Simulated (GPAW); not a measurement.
# Angle-resolved view of the (001) face of hcp Be (8-atom slab), part 2 of 3

How far below the vacuum do the levels of the (001) face of hcp Be (8-atom slab) lie, and where along the normal do they sit?

GPAW 26.7.0; DFT, PBEsol, PAW datasets of GPAW, plane waves, scalar-relativistic.

So far: The starting structure; The crystal that the slab is cut from.

### Step 3. Relaxing the atoms

System of this step: Be. The cell holds 8 atoms: 8 Be. Its edges and angles: a = 2.285 Å, b = 2.285 Å, c = 26.545 Å, α = 90.0°, β = 90.0°, γ = 120.0°. It derives from Be. How the cell was made: stoichiometric; both faces alike. Regions: L1, 1 atom (1 Be); L2, 1 atom (1 Be); L3, 1 atom (1 Be); mid, 2 atoms (2 Be); rest, 3 atoms (3 Be). Vacuum lies along c.

The cut or typed positions aren't at rest, and spectra shift with geometry, so the relaxation comes first. 2 atoms are held to stand for the bulk.

Input file run.py:

```python
import json
import numpy as np
from ase import Atoms
from ase.parallel import paropen
from gpaw import GPAW, PW, FermiDirac, Mixer, MixerDif, setup_paths
from ase.constraints import FixAtoms
from ase.optimize import BFGS

setup_paths.insert(0, '.')
atoms = Atoms(['Be', 'Be', 'Be', 'Be', 'Be', 'Be', 'Be', 'Be'],
              cell=[[2.2853, 0.0, 0.0], [-1.14265, 1.979128, 0.0], [0.0, 0.0, 26.5447]],
              scaled_positions=[[0.333333, 0.666667, 0.736294], [0.666667, 0.333333, 0.668781], [0.333333, 0.666667, 0.601269], [0.666667, 0.333333, 0.533756], [0.333333, 0.666667, 0.466244], [0.666667, 0.333333, 0.398731], [0.333333, 0.666667, 0.331219], [0.666667, 0.333333, 0.263706]],
              pbc=(True, True, True))
params = dict(mode=PW(420),
              xc='PBEsol',
              kpts={'size': (18, 18, 1), 'gamma': True},
              occupations=FermiDirac(0.05),
              nbands=-8,
              maxiter=200,
              txt='gs.txt',
              mixer=Mixer(0.05, 8, 80))
atoms.set_constraint(FixAtoms([3, 4]))
atoms.calc = calc = GPAW(**params)
opt = BFGS(atoms, trajectory='relax.traj', logfile='relax.log')
done = opt.run(fmax=0.03, steps=45)
atoms.get_potential_energy()
ef = calc.get_fermi_level()
nk, ns = len(calc.get_ibz_k_points()), calc.get_number_of_spins()
out = dict(free=atoms.get_potential_energy(force_consistent=True), ef=ef, nel=calc.get_number_of_electrons(), cell=atoms.cell[:], frac=atoms.get_scaled_positions(wrap=False),
           eig=[[calc.get_eigenvalues(k, s) for k in range(nk)] for s in range(ns)], forces=atoms.get_forces(apply_constraint=False), done=bool(done))
out['v'] = calc.get_electrostatic_potential().mean(axis=(0, 1))
with paropen('out.json', 'w') as f:
    json.dump(out, f, default=lambda a: a.tolist())
```

Run with:

```bash
$ gpaw-setup -f PBEsol Be > setup.log
$ OMP_NUM_THREADS=1 mpirun -n 4 gpaw python run.py > run.log
```

Numbers of over 12 decimals in the logs are rounded to 6 here.

The log of the run:

```text
__  _  _
 | _ |_)|_||  |
 |__||  | ||/\| - 26.7.0

units:  Angstrom and eV
cores:  4
OpenMP: True

Versions:

Paths:

Git-hashes:

OMP_NUM_THREADS: 1

Environment variables:
  GPAW_CPUPY:          False
  GPAW_DEBUG:          False
  GPAW_MPI_BACKEND:    cgpaw
  GPAW_MPI_OPTIONS:    None
  GPAW_NO_C_EXTENSION: False
  GPAW_NO_GPU_MPI:     False
  GPAW_TRACE:          False
  GPAW_USE_GPUS:       False

Input parameters:
  mode=PW(ecut=420.0),
  kpts=MonkhorstPack(size=(18, 18, 1), gamma=True),
  maxiter=200,
  mixer=Pulay(name='pulay', nmaxold=8, beta=0.05, weight=80, sigma=0.015, g_ss=None),
  nbands=-8,
  occupations=Occupations(name='fermi-dirac', width=0.05, fixmagmom=False),
  xc=XC(name='PBEsol')

Diagonalizing LCAO Hamiltonian
Converting LCAO to pw mode

        Be

          Be

        Be

          Be
        Be

          Be

        Be

          Be

Atoms  # Å, Bohr magnetons
|   | symbol |         x |        y |         z |    initial magnetic moments |
|---|--------|-----------|----------|-----------|-----------------------------|
| 0 |     Be | -0.000001 | 1.319419 | 19.544703 | ( 0.0000,  0.0000,  0.0000) |
| 1 |     Be |  1.142651 | 0.659709 | 17.752591 | ( 0.0000,  0.0000,  0.0000) |
| 2 |     Be | -0.000001 | 1.319419 | 15.960505 | ( 0.0000,  0.0000,  0.0000) |
| 3 |     Be |  1.142651 | 0.659709 | 14.168393 | ( 0.0000,  0.0000,  0.0000) |
| 4 |     Be | -0.000001 | 1.319419 | 12.376307 | ( 0.0000,  0.0000,  0.0000) |
| 5 |     Be |  1.142651 | 0.659709 | 10.584195 | ( 0.0000,  0.0000,  0.0000) |
| 6 |     Be | -0.000001 | 1.319419 |  8.792109 | ( 0.0000,  0.0000,  0.0000) |
| 7 |     Be |  1.142651 | 0.659709 |  6.999997 | ( 0.0000,  0.0000,  0.0000) |

Unit cell  # Å
| periodic |         x |        y |         z |   lengths |     angles |
|----------|-----------|----------|-----------|-----------|------------|
|      yes |  2.285300 | 0.000000 |  0.000000 |  2.285300 |  90.000000 |
|      yes | -1.142650 | 1.979128 |  0.000000 |  2.285300 |  90.000000 |
|      yes |  0.000000 | 0.000000 | 26.544700 | 26.544700 | 119.999998 |

Number of symmetries: 2
Symmetry operations  # r_c * U_cc + t_c -> r_c
|   | kind |            matrix            |
|---|------|------------------------------|
| 0 |  E   |  1, 0, 0,  0, 1, 0,  0, 0, 1 |
| 1 |  i   | -1, 0, 0,  0,-1, 0,  0, 0,-1 |

BZ-sampling:
  Number of BZ points: 324
  Number of IBZ points: 164

  Monkhorst-Pack size: [18, 18, 1]
  Monkhorst-Pack shift: [0.027778, 0.027778, 0.0]

K-points  # in reciprocal-cell coordinates
|     |                                coordinates |     weight |
|-----|--------------------------------------------|------------|
|   0 | ( -0.00000000,  -0.00000000,   0.00000000) | 0.00308642 |
|   1 | ( -0.00000000,   0.05555556,   0.00000000) | 0.00617284 |
|   2 | ( -0.00000000,   0.11111111,   0.00000000) | 0.00617284 |
|   3 | ( -0.00000000,   0.16666667,   0.00000000) | 0.00617284 |
|   4 | ( -0.00000000,   0.22222222,   0.00000000) | 0.00617284 |
|   5 | ( -0.00000000,   0.27777778,   0.00000000) | 0.00617284 |
|   6 | ( -0.00000000,   0.33333333,   0.00000000) | 0.00617284 |
|   7 | ( -0.00000000,   0.38888889,   0.00000000) | 0.00617284 |
|   8 | ( -0.00000000,   0.44444444,   0.00000000) | 0.00617284 |
|   9 | ( -0.00000000,   0.50000000,   0.00000000) | 0.00308642 |
| ... |                                            |            |
| 163 | (  0.50000000,   0.50000000,   0.00000000) | 0.00308642 |

Plane wave coefficients: 2384
Cutoff: 420.0 eV

Spin-components: 1 (collinear spins)
Bands:           16
Projectors:      40
Spin-degeneracy: 2
Datatype:        complex128

  Storage: CPU
  Wave functions: 97_948_672 bytes (24_487_168 per core)
  Projectors: 134_679_424 bytes (33_669_856 per core)

Parallelization:
  kpt:    4
  domain: 1
  band:   1

Density:
  Valence electrons: 16.0
  Components: 1
  Grid points: [ 12  12 126]
  Charge: 0.0  # |e|

Potential:
  Grid points: [ 12  12 126]

species:
  Be:
    name:    Beryllium
    Z:       4.0
    valence: 2
    core:    2
    charge:  0.0  # [|e|]
    compensation charges:
      type: gauss
      rc: 0.25  # [Å]
      lmax: 2
    cutoffs:
      filter: 1.42  # [Å]
      core: 1.77  # [Å]
    projectors
    | kind |    occ | energy [eV] | rcut [Å] |
    |------|--------|-------------|----------|
    |   2s |  2.000 |      -5.543 |    0.794 |
    |   2p |  0.000 |      -1.968 |    0.794 |
    |    s |        |      21.668 |    0.794 |
    |    p |        |      25.243 |    0.794 |
    |    d |        |       0.000 |    0.794 |

    Using partial waves for Be as LCAO basis

Reference energy: -3164.212292  # eV

eigensolver:
  PPCG
  Converge bands: occupied
  niter=2

density mixing:
  Pulay-Mixer
  Linear mixing parameters: 0.05
  Old densities: 8
  Fourier metric: weight=80, sigma=0.015

occupation numbers:
  Fermi-Dirac:
    width: 0.0500  # eV

poisson solver:
  ecut: 3360.0  # eV

xc functional:
  name: PBEsol with 2 nearest neighbor stencil

Initialization done in: 2.881 s

convergence criteria:
- Maximum [total energy] change in last 3 cyles: 0.0005 eV / valence electron
- Maximum integral of absolute [dens]ity change: 0.0001 electrons / valence electron
- Maximum integral of absolute [eigenst]ate change: 4e-08 eV^2 / valence electron
maximum number of iterations: 200

SCF iterations
|iter     |     time |      energy | eigst |  dens |
|---------|----------|-------------|-------|-------|
|iter:   1|       0s |  -30.959505 | +0.20 |       |
|iter:   2|       1s |  -30.833996 | -1.33 | -1.10 |
|iter:   3|       3s |  -30.736119 | -2.95 | -1.16 |
|iter:   4|       5s |  -30.655293 | -2.68 | -1.22 |
|iter:   5|       6s |  -30.654807 | -2.89 | -1.35 |
|iter:   6|       8s |  -30.664275 | -3.78 | -1.58 |
|iter:   7|      10s |  -30.677850 | -3.27 | -1.69 |
|iter:   8|      11s |  -30.680344 | -3.96 | -2.10 |
|iter:   9|      13s |  -30.681223c| -4.35 | -2.10 |
|iter:  10|      14s |  -30.681314c| -6.08 | -2.68 |
|iter:  11|      16s |  -30.681072c| -5.07 | -2.65 |
|iter:  12|      18s |  -30.681117c| -6.18 | -3.16 |
|iter:  13|      19s |  -30.681120c| -7.61c| -3.59 |
|iter:  14|      21s |  -30.681125c| -7.34 | -3.66 |
|iter:  15|      22s |  -30.681124c| -8.27c| -4.37c|

Converged in 15 steps
SCF loop duration: 23.610 s (1.574 s/step)
Energy contributions relative to reference atoms: (reference = -3164.212292)

Energy contributions:
  Kinetic:          20.076908
  Coulomb:          -8.352807
  Zero:              0.004162
  External:          0.000000
  Xc:              -42.402613
  Entropy:          -0.013547
[...]
- Maximum integral of absolute [eigenst]ate change: 4e-08 eV^2 / valence electron
maximum number of iterations: 200

SCF iterations
|iter     |     time |      energy | eigst |  dens |
|---------|----------|-------------|-------|-------|
|iter:   1|      33s |  -30.701038 | -3.25 |       |
|iter:   2|      35s |  -30.686056 | -3.95 | -1.87 |
|iter:   3|      37s |  -30.684854 | -5.11 | -2.19 |
|iter:   4|      38s |  -30.682686c| -4.09 | -2.28 |
|iter:   5|      40s |  -30.682602c| -5.49 | -2.89 |
|iter:   6|      42s |  -30.682594c| -6.09 | -3.17 |
|iter:   7|      43s |  -30.682564c| -6.40 | -3.37 |
|iter:   8|      45s |  -30.682573c| -6.63 | -3.59 |
|iter:   9|      47s |  -30.682561c| -6.80 | -3.65 |
|iter:  10|      49s |  -30.682562c| -8.12c| -4.17c|

Converged in 10 steps
SCF loop duration: 16.606 s (1.661 s/step)
Energy contributions relative to reference atoms: (reference = -3164.212292)

Energy contributions:
  Kinetic:          19.914286
  Coulomb:          -8.235412
  Zero:              0.001336
  External:          0.000000
  Xc:              -42.355952
  Entropy:          -0.013639
  Spinorbit:         0.000000
  ----------------------------
  Free energy:     -30.689382
  Extrapolated:    -30.682562

dipole moment: (0.000021, 0.000036, 0.000489)  # |e|*Ang

Fermi level: 1.214
Eigenvalues  # (at kpt = [-0.000, -0.000, 0.000])
| band index |      eig [eV] | occ [0-2] |
|------------|---------------|-----------|
[...]
No gap
No difference between direct/indirect transitions

Forces  # eV/Ang
|        x |        y |        z |
|----------|----------|----------|
[...]
Force computation time: 0.317  # s

[...]
Atoms  # Å, Bohr magnetons
|   | symbol |         x |        y |         z |    initial magnetic moments |
|---|--------|-----------|----------|-----------|-----------------------------|
[...]
Unit cell  # Å
| periodic |         x |        y |         z |   lengths |     angles |
|----------|-----------|----------|-----------|-----------|------------|
|      yes |  2.285300 | 0.000000 |  0.000000 |  2.285300 |  90.000000 |
|      yes | -1.142650 | 1.979128 |  0.000000 |  2.285300 |  90.000000 |
|      yes |  0.000000 | 0.000000 | 26.544700 | 26.544700 | 119.999998 |

Initialization done in: 0.404 s

convergence criteria:
- Maximum [total energy] change in last 3 cyles: 0.0005 eV / valence electron
- Maximum integral of absolute [dens]ity change: 0.0001 electrons / valence electron
- Maximum integral of absolute [eigenst]ate change: 4e-08 eV^2 / valence electron
maximum number of iterations: 200

SCF iterations
|iter     |     time |      energy | eigst |  dens |
|---------|----------|-------------|-------|-------|
|iter:   1|      51s |  -30.683481c| -4.71 |       |
|iter:   2|      52s |  -30.682747c| -5.29 | -2.55 |
|iter:   3|      54s |  -30.682695c| -6.49 | -2.96 |
|iter:   4|      56s |  -30.682630c| -5.81 | -3.07 |
|iter:   5|      57s |  -30.682622c| -6.43 | -3.48 |
|iter:   6|      59s |  -30.682621c| -7.97c| -3.96 |
|iter:   7|      61s |  -30.682620c| -7.83c| -4.12c|

Converged in 7 steps
SCF loop duration: 11.210 s (1.601 s/step)
Energy contributions relative to reference atoms: (reference = -3164.212292)

Energy contributions:
  Kinetic:          19.888673
  Coulomb:          -8.218391
  Zero:              0.001330
  External:          0.000000
  Xc:              -42.347411
  Entropy:          -0.013642
  Spinorbit:         0.000000
  ----------------------------
  Free energy:     -30.689441
  Extrapolated:    -30.682620

dipole moment: (0.000101, 0.000174, 0.002337)  # |e|*Ang

Fermi level: 1.214
Eigenvalues  # (at kpt = [-0.000, -0.000, 0.000])
| band index |      eig [eV] | occ [0-2] |
|------------|---------------|-----------|
[...]
No gap
No difference between direct/indirect transitions

Forces  # eV/Ang
|        x |        y |        z |
|----------|----------|----------|
[...]
Force computation time: 0.308  # s

        Be

          Be

        Be

          Be
        Be

          Be

        Be

          Be

Atoms  # Å, Bohr magnetons
|   | symbol |         x |        y |         z |    initial magnetic moments |
|---|--------|-----------|----------|-----------|-----------------------------|
| 0 |     Be | -0.000001 | 1.319419 | 19.554458 | ( 0.0000,  0.0000,  0.0000) |
| 1 |     Be |  1.142650 | 0.659709 | 17.741589 | ( 0.0000,  0.0000,  0.0000) |
| 2 |     Be | -0.000000 | 1.319419 | 15.958666 | ( 0.0000,  0.0000,  0.0000) |
| 3 |     Be |  1.142651 | 0.659709 | 14.168393 | ( 0.0000,  0.0000,  0.0000) |
| 4 |     Be | -0.000001 | 1.319419 | 12.376307 | ( 0.0000,  0.0000,  0.0000) |
| 5 |     Be |  1.142650 | 0.659709 | 10.586034 | ( 0.0000,  0.0000,  0.0000) |
| 6 |     Be | -0.000000 | 1.319419 |  8.803111 | ( 0.0000,  0.0000,  0.0000) |
| 7 |     Be |  1.142651 | 0.659709 |  6.990242 | ( 0.0000,  0.0000,  0.0000) |

Unit cell  # Å
| periodic |         x |        y |         z |   lengths |     angles |
|----------|-----------|----------|-----------|-----------|------------|
|      yes |  2.285300 | 0.000000 |  0.000000 |  2.285300 |  90.000000 |
|      yes | -1.142650 | 1.979128 |  0.000000 |  2.285300 |  90.000000 |
|      yes |  0.000000 | 0.000000 | 26.544700 | 26.544700 | 119.999998 |

Initialization done in: 0.386 s

convergence criteria:
- Maximum [total energy] change in last 3 cyles: 0.0005 eV / valence electron
- Maximum integral of absolute [dens]ity change: 0.0001 electrons / valence electron
- Maximum integral of absolute [eigenst]ate change: 4e-08 eV^2 / valence electron
maximum number of iterations: 200

SCF iterations
|iter     |     time |      energy | eigst |  dens |
|---------|----------|-------------|-------|-------|
|iter:   1|      63s |  -30.683755c| -4.60 |       |
|iter:   2|      64s |  -30.682861c| -5.21 | -2.52 |
|iter:   3|      66s |  -30.682774c| -6.19 | -2.90 |
|iter:   4|      67s |  -30.682702c| -5.74 | -3.06 |
|iter:   5|      69s |  -30.682695c| -6.47 | -3.50 |
|iter:   6|      71s |  -30.682695c| -7.78c| -3.97 |
|iter:   7|      72s |  -30.682694c| -7.81c| -4.08c|

Converged in 7 steps
SCF loop duration: 11.117 s (1.588 s/step)
Energy contributions relative to reference atoms: (reference = -3164.212292)

Energy contributions:
  Kinetic:          19.868273
  Coulomb:          -8.204290
  Zero:              0.001331
  External:          0.000000
  Xc:              -42.341186
  Entropy:          -0.013644
  Spinorbit:         0.000000
  ----------------------------
  Free energy:     -30.689516
  Extrapolated:    -30.682694

dipole moment: (0.000062, 0.000108, 0.001445)  # |e|*Ang

Fermi level: 1.216
Eigenvalues  # (at kpt = [-0.000, -0.000, 0.000])
| band index |      eig [eV] | occ [0-2] |
|------------|---------------|-----------|
[...]
|          8 |        -1.184 |     2.000 |
|          9 |         3.612 |     0.000 |
|         10 |         5.255 |     0.000 |
|         11 |         6.177 |     0.000 |
|         12 |         6.453 |     0.000 |
|         13 |         7.804 |     0.000 |
|         14 |         8.111 |     0.000 |
|         15 |        10.124 |     0.000 |

No gap
No difference between direct/indirect transitions

Forces  # eV/Ang
|        x |        y |        z |
|----------|----------|----------|
|  0.00000 | -0.00000 |  0.00437 |  # Be   0
| -0.00000 |  0.00000 |  0.01287 |  # Be   1
|  0.00000 | -0.00000 | -0.02544 |  # Be   2
| -0.00001 |  0.00000 | -0.01458 |  # Be   3
|  0.00001 | -0.00000 |  0.01458 |  # Be   4
| -0.00000 |  0.00000 |  0.02544 |  # Be   5
|  0.00000 | -0.00000 | -0.01287 |  # Be   6
| -0.00000 |  0.00000 | -0.00437 |  # Be   7

Force computation time: 0.318  # s

timing:  # [seconds]
  Total:  77.685  # ━━━━━━━━━━━━━━━━━━━━━━━━━━━━━━━━━━━━━━━━━━━━━━━━━━━━━━━━━
  Init:    2.480  # ━━
  SCF:    71.469  # ━━━━━━━━━━━━━━━━━━━━━━━━━━━━━━━━━━━━━━━━━━━━━━━━━━━━╸
  Forces:  1.568  # ━
  Move:    1.569  # ━

Max RSS: 240.992  # MiB
```

Elapsed: 79 s, on 4 MPI ranks of Intel Xeon Platinum 8488C (Sapphire Rapids), shared host; 5.3 min of CPU time.

The steps of the relaxation:

```csv
step,energy less that of the first step (eV),largest force (eV/Å)
1,0.0000,0.0896
2,-0.0003,0.0770
3,-0.0014,0.0323
4,-0.0015,0.0327
5,-0.0016,0.0254
```

The atoms that moved most (Å):

```csv
atom,dx,dy,dz,length
Be2,0.000,0.000,-0.011,0.011
Be7,0.000,0.000,0.011,0.011
Be1,0.000,0.000,0.010,0.010
Be8,0.000,0.000,-0.010,0.010
```

The relaxed structure:

```xyz
8
Lattice="2.2853 0.0000 0.0000 -1.1426 1.9791 0.0000 0.0000 0.0000 26.5447" Properties=species:S:1:pos:R:3
Be    0.0000    1.3194   19.5545
Be    1.1427    0.6597   17.7416
Be    0.0000    1.3194   15.9587
Be    1.1427    0.6597   14.1684
Be    0.0000    1.3194   12.3763
Be    1.1426    0.6597   10.5860
Be    0.0000    1.3194    8.8031
Be    1.1427    0.6597    6.9902
```

This step gave:

```yaml
free_energy: -30.69 eV
fermi_energy: 1.216 eV
work_function_upper_face: 5.429 eV
work_function_lower_face: 5.429 eV
```

From the first step to the last the energy fell by 0.002 eV, and the largest move was 0.011 Å (Be2 and 1 other atom alike).

(Continued in part 3 of 3.)

[Logs are printed without paths, hosts, clocks, repeated set-up lines and the standing remarks that a program may print on its own settings, such as how far it seeks lower states.]

[Hosts, paths, dates, database ids (printed as entryN), source tags and the programs' standing remarks are cut or masked in the printed files.]

[Maps of the electrostatic potential energy from the unnamed code leave out the sawtooth potential of an applied field or a dipole correction, so their vacuum need not be flat; work functions include it.]
